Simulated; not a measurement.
# ZrO2 (P2_1/c): F_i (void), q = −1, part 2 of 2

Aim: the structure, spin and electronic states of F_i (void) in ZrO2 (P2_1/c) with charge −1. The model is a cell of 96 host atoms with 1 F put in.

Plane-wave PAW DFT, r2SCAN; relaxation and single points of a defect supercell at fixed charge in a uniform background.

So far: Starting point; Geometry, r2SCAN.

## 3. Single point on the relaxed structure

Level of this step: plane-wave PAW DFT, r2SCAN; single point of a charged defect supercell on the structure relaxed with r2SCAN; PAW set soft_1.

The relaxed structure is kept and the sampling changed to a 2×2×2 shifted mesh. This run also reports how far each state near the gap is spread.

The sampling is now a 2×2×2 shifted mesh.

qm1.point/input.yaml

```yaml
crystal:
  checkpoint: "../qm1.relax.run"
  host: checkpoint
total_charge: -1
basis:
  ecutwfc: 500
  xc_grid: 2
hamiltonian:
  xc: r2scan
  pseudopotentials: { kind: paw, paw: { folder: soft_1 } }
kpoints:
  mp_grid: { grid: [2, 2, 2], shift: [0.5, 0.5, 0.5] }
scf:
  occupations: { method: fermi_dirac, width: 0.01 }
  max_iter: 60
output:
  forces: true
  eigenvalues: true
  charged_corrections:
    epsilon: [[5.41, 0.0, 0.17], [0.0, 5.46, 0.0], [0.17, 0.0, 5.06]]
    static_epsilon: [[24.57, 0.0, 1.56], [0.0, 22.75, 0.0], [1.56, 0.0, 17.9]]
    defect_position: [0.042245, 0.490765, 0.254874]
  eigenstates: { localisation: true }
  populations: true
  band_densities: [{ bands: [v1, v1] }, { bands: [c1, c1] }]
  write_density: true
  write_potential: true
  volumetric_format: npy
  elf: true
checkpoint:
  read: "../qm1.relax.run"
  write: "../qm1.point.run"
  compress: false
  write_wavefunctions: false
  write_every: 100000
```

Run with:

```
> dft run input.yaml --threads 4 --pin off --max-ram 15073MiB --backend cpu --events-out ev --progress --plain --runs-dir out
```

Numbers of over 12 decimals in the logs are rounded to 6 here.

Log:

```text
[...]
crystal.checkpoint: the structure is that of <dir>, a `relax` run, at its step 8: its result, under r2scan at a charge of -1 e; 97 atoms read, 0 with a starting moment; crystal.structure_sha256 for this input is
[...]
Crystal: 97 atoms, lattice volume = 1132.759 Å³
Basis set: ecut = 500 eV, 28759 PW (Γ), exchange–correlation on 160×160×160 points (8 copies of the dense FFT grid, shifted against one another)
Bands: 485, of which v1, the nominal top of the filled ones, is band 388 counted from 1 (387 counted from 0)
Symmetry: 1 space group operations
[...]
k-points: 4 of 8 (time reversal used)
[...]
Stability of the state it starts from, as read at its close in the unpolarized treatment: not read negative (Ritz values of 1 − χ₀K, real part plus size of imaginary part, from 1.1 to 1.8, by its mixing steps under no symmetry)
[...]
SCF iter   4: F=-171620.727430 eV  HF=-171620.727430 eV  |F-HF|=8.38e-9  |Δ(HF+E_count)|=   1.33e-8  Δρ=1.73e-6  dr2=2.05e-8  dr2_τ=2.28e-9  ethr=1.29e-11  ⟨swp⟩=10.8  Hψ=12302  notcnv=0
SCF 1 converged in 4 iterations: F = -171620.727430 eV  dr2 = 2.05e-8
[...]
SCF converged after 4 iterations
Free energy (F): -171620.727430 eV
[...]
Internal energy: -171620.727430 eV  (E = F + TS)
E sigma→0 (E₀):  -171620.727430 eV
Fermi energy:    12.273399 eV
[...]
--- Forces (eV/Å), atoms counted from 1 ---
  atom   1  Zr    -0.00126216     0.00225504    -0.00298415
  atom   2  Zr    -0.00463790     0.00260833     0.00488307
  [... 5 atoms left out ...]
  atom   8  O     -0.00055583    -0.00100540     0.00031870
  [... 18 atoms left out ...]
  atom  27  Zr     0.00255305    -0.00098563    -0.00114655
  atom  28  Zr     0.00286629     0.00025616     0.00413104
  atom  29  O     -0.00102478     0.00249540    -0.00258181
  atom  30  O      0.00189524     0.00355486    -0.00160123
  [... 2 atoms left out ...]
  atom  33  O      0.00508047     0.00199663    -0.00499981
  [... 15 atoms left out ...]
  atom  49  Zr    -0.00593621    -0.00025528     0.00275183
  [... 9 atoms left out ...]
  atom  59  O     -0.00308945    -0.00248819     0.00087034
  atom  60  O      0.00302689    -0.00407845     0.00064238
  [... 36 atoms left out ...]
  atom  97  F      0.00053771    -0.00191240    -0.00364268
  max |Σ_I F_I| component: 1.13e-3 eV/Å
[...]
F Makov-Payne    = n/a  (the rows are of the electrons' constant alone; dft place-levels tells what screens the charge)
[...]
--- Band table (eV) ---
[...]
[... further k-points left out ...]
--- Löwdin populations: 97 sites ---
  site symbol       q [e]
     0     Zr     10.4552
     1     Zr     10.4606
  [... 5 atoms left out ...]
     7      O      6.7361
  [... 18 atoms left out ...]
    26     Zr     10.4337
    27     Zr     10.4446
    28      O      6.6972
    29      O      6.7047
  [... 2 atoms left out ...]
    32      O      6.7536
  [... 15 atoms left out ...]
    48     Zr     10.4266
  [... 9 atoms left out ...]
    58      O      6.7037
    59      O      6.7020
  [... 36 atoms left out ...]
    96      F      7.4942
  spilling = 0.004186 (of n_electrons = 776.000000)
--- Band densities, each state counted as filled ---
  window                                       electrons  max residual (eV)  cut levels
  bands: [v1, v1]                               2.000000             3.0e-9           0
  bands: [c1, c1]                               2.000000             9.4e-5           0
```

Run time: 3.3 min. Hardware: 4 threads of Intel Xeon Platinum 8259CL at 2.50GHz (Skylake/Cascade Lake), shared host; peak memory 11 GiB.

Reading the cycles: dr2 is the Hartree energy of the density residual (eV), the measure of convergence; HF is the Harris–Foulkes estimate of the energy, which meets the free energy F at convergence.

Under r2SCAN at a 2×2×2 shifted mesh the largest force component on this structure is 0.01 eV/Å.

From eigenstates.tsv, first k-point; energies on the run's zero. The participation number counts the atoms that a state is spread over, of 97; bands count from 0.

```csv
spin,band,energy (eV),occupation,participation,largest share on,share
both,382,9.736,2.00,41.9,O30,0.06
both,383,9.782,2.00,54.8,O59,0.03
both,384,9.872,2.00,26.7,O30,0.08
both,385,9.972,2.00,17.7,O30,0.13
both,386,10.018,2.00,26.8,O53,0.06
both,387,10.166,2.00,5.6,O29,0.36
both,388,14.394,0.00,59.8,Zr63,0.03
both,389,14.498,0.00,60.8,Zr62,0.04
both,390,14.555,0.00,42.4,Zr49,0.10
both,391,14.650,0.00,50.0,Zr49,0.06
both,392,14.736,0.00,36.3,Zr14,0.08
```

Under r2SCAN at the first k-point of a 2×2×2 shifted mesh, the highest filled state is spread over 6 of 97 atoms, and the lowest empty one, 4.23 eV above it, is spread over 60 of 97 atoms.

Löwdin populations of the atoms near the centre, and their excess over far atoms of the same element, which can also hold differences between inequivalent host sites (the log counts sites from 0):

```csv
atom,distance from the centre (Å),electrons,excess
F97,0.50,7.494,-
Zr28,1.94,10.445,-0.011
O60,2.11,6.702,-0.029
O59,2.27,6.704,-0.027
O8,2.35,6.736,0.005
O30,2.37,6.705,-0.026
Zr49,2.46,10.427,-0.029
O29,2.68,6.697,-0.034
```

Smooth density of the highest filled band in the ac plane at fractional y = 0.491, through the centre, with atoms of Zr and F within 0.45 Å of it.

Values in units of 1e-2 Å⁻³, 13 rows by 16 columns, each cell a mean:
```
0.2 0.1 0.0 0.0 0.0 0.0 0.0 0.0 0.0 0.0 0.0 0.0 0.0 0.0 0.1 0.0
0.7 0.3 0.1 0.0 0.0 0.0 0.0 0.0 0.0 0.0 0.0 0.0 0.0 0.0 0.0 0.2
0.1 0.0 0.0 0.0 0.0 0.0 0.0 0.0 0.0 0.0 0.0 0.0 0.0 0.0 0.0 0.0
0.0 0.0 0.0 0.0 0.0 0.0 0.0 0.0 0.0 0.0 0.0 0.0 0.0 0.0 0.0 0.0
0.0 0.0 0.0 0.0 0.0 0.0 0.0 0.0 0.0 0.2 0.1 0.1 0.0 0.0 0.1 0.2
0.0 0.0 0.1 0.0 0.0 0.0 0.0 0.0 0.0 0.1 0.0 0.0 0.0 0.0 0.2 0.4
0.3 0.3 0.1 0.0 0.0 0.0 0.0 0.0 0.0 0.0 0.0 0.0 0.0 0.0 0.1 0.1
0.5 0.2 0.0 0.0 0.0 0.0 0.0 0.0 0.0 0.0 0.0 0.0 0.1 0.2 0.3 0.3
0.8 1.6 0.1 0.0 0.0 0.0 0.0 0.0 0.0 0.0 0.0 0.0 0.1 0.1 0.2 0.1
2.6 9.7 0.7 0.0 0.0 0.0 0.0 0.0 0.0 0.0 0.0 0.0 0.0 0.0 0.0 0.0
0.4 0.8 0.4 0.1 0.0 0.0 0.0 0.0 0.0 0.0 0.0 0.0 0.0 0.0 0.0 0.0
0.0 0.2 0.3 0.1 0.0 0.0 0.0 0.1 0.0 0.0 0.0 0.0 0.0 0.0 0.1 0.1
0.0 0.1 0.2 0.0 0.0 0.0 0.0 0.0 0.0 0.0 0.0 0.0 0.0 0.0 0.1 0.1
```
Columns run along a (10.3 Å), rows up along c (10.7 Å). Atoms in or near the plane, at fractional coordinates: Zr at (0.36, 0.39), Zr at (0.36, 0.90), Zr at (0.13, 0.11), Zr at (0.14, 0.61), Zr at (0.87, 0.39), Zr at (0.86, 0.89), Zr at (0.64, 0.10), Zr at (0.64, 0.60), F at (0.06, 0.29).

Smooth density of the lowest empty band in the ac plane at fractional y = 0.491, through the centre, with atoms of Zr and F within 0.45 Å of it.

Ten steps, logarithmic in the rise over the least value, from '0' (0.00 × 1e-2 Å⁻³) to '9' (2.14 × 1e-2 Å⁻³), each cell a mean:
```
22221014687523322232125786222
43101247998777542101358997665
42013468997898631013468987886
30124456767887520134456757886
10234433136765301233332147764
12344321135553112333210145542
13455311234432124443211244431
24565223444320135653133444310
35567666543201356665666543101
44577676432012456677876421023
22465654211123333567764112333
11344431134321101345531356521
43222202466311111222102578545
53110014675554321000113577787
32000125775565320001246886775
01000124545764210012346868862
13331011125653100122234347752
12221110024432101222211145541
01012201123321013443111234320
23234244433210134553344443200
55566887542101345566776532013
56566886431002456676876431024
33354654222222334455653222223
00232221345420001344322454210
```
Columns run along a (10.3 Å), rows up along c (10.7 Å). Atoms in or near the plane, at fractional coordinates: Zr at (0.36, 0.39), Zr at (0.36, 0.90), Zr at (0.13, 0.11), Zr at (0.14, 0.61), Zr at (0.87, 0.39), Zr at (0.86, 0.89), Zr at (0.64, 0.10), Zr at (0.64, 0.60), F at (0.06, 0.29).

ELF in the ac plane at fractional y = 0.491, through the centre, with atoms of Zr and F within 0.45 Å of it. It is the smooth field of the valence electrons, not physical close to the nuclei.

Ten even steps from '0' (0.01) to '9' (0.80), each cell a mean:
```
35410010147741133200110157620
68620000597883266300002787961
56410001894783255200004964861
12100001599961121000003899930
00000000134300000000000245200
00000111000000000000110000000
00001111000000000000010000000
10278620000001100476300000011
42799961000256524999830000356
63799960000479836978930001689
52599610000478724899510001688
20122000000134211342000000234
00000110036741133200110147741
00000000598882366400001597883
02431001894783255300002883793
59995001699961121000001799961
99996000135410000000000145314
99983000000000000000110000005
57631000000000000001110000002
01368620000011100476310000000
32898960000256623999930001466
53888950000489835978940002689
42699510000479723899510002688
10121000000134310232100001233
```
Columns run along a (10.3 Å), rows up along c (10.7 Å). Atoms in or near the plane, at fractional coordinates: Zr at (0.36, 0.39), Zr at (0.36, 0.90), Zr at (0.13, 0.11), Zr at (0.14, 0.61), Zr at (0.87, 0.39), Zr at (0.86, 0.89), Zr at (0.64, 0.10), Zr at (0.64, 0.60), F at (0.06, 0.29).

From the caveats of place-levels on the r2SCAN run of this state at a 2×2×2 shifted mesh, each cut to its opening words:

- charge −1: it parts from the run at its places by a charge that spreads by about 3.6 Å along one vector (1.8 Å or more is wide), by its potential at epsilon [[5.41, 0, [...]
- charge −1: its displacements don't fall off away from the defect: farther atoms stand 0.024 Å off the host's places

## 4. Results

```
charge                                                                 : −1
total moment                                                           : none, the run has no spin polarisation
energy gained in the first finished relaxation of this state as set up : 5.17 eV, from the start as set up
largest displacement from the places given at the start                : 0.68 Å
neighbours of F97                                                      : Zr 2.17, O 2.27, Zr 2.32, O 2.36, Zr 2.41, O 2.44, O 2.45 Å
highest filled state at the first k-point                              : spread over 6 of 97 atoms
lowest empty state at the first k-point                                : 4.23 eV above it, spread over 60 of 97 atoms
```

At charge −1 the cell relaxes by 5.17 eV from its start (a figure that depends in part on that start) in its first finished relaxation; after the last one (r2SCAN) atoms stand up to 0.68 Å from the places given at the start; at the first k-point the highest filled state is spread over 6 of 97 atoms and the lowest empty one lies 4.23 eV above it. place-levels (r2SCAN) holds charge −1 at 0 μB, and puts (0/−1) at 0.33 eV above the valence top, with a gap of 4.16 eV. The energy fell by 5.171 eV from the randomly displaced start; against the sites as typed, O29 ends farthest off, by 0.68 Å, once the mean shift is taken out. Against a neutral run at the same places, place-levels reads the difference in charge as wide (3.63 Å where it is widest against the cell, wide from 1.82 Å); the carrier so read can be that of either run. Limits: r2SCAN makes the gap too small and tends to spread out bound carriers.

[Logs are printed without paths, hosts, clocks, repeated set-up lines and the standing remarks that a program may print on its own settings, such as how far it seeks lower states.]

[Hosts, paths, dates, database ids (printed as entryN), source tags and the programs' standing remarks are cut or masked in the printed files.]

[A defect's name tells the site on which it was built; relaxed atoms can leave that site.]

[For some hosts the program warned that the k-mesh of the response run may be too coarse for force constants and the static dielectric constant; such warnings are not shown here.]
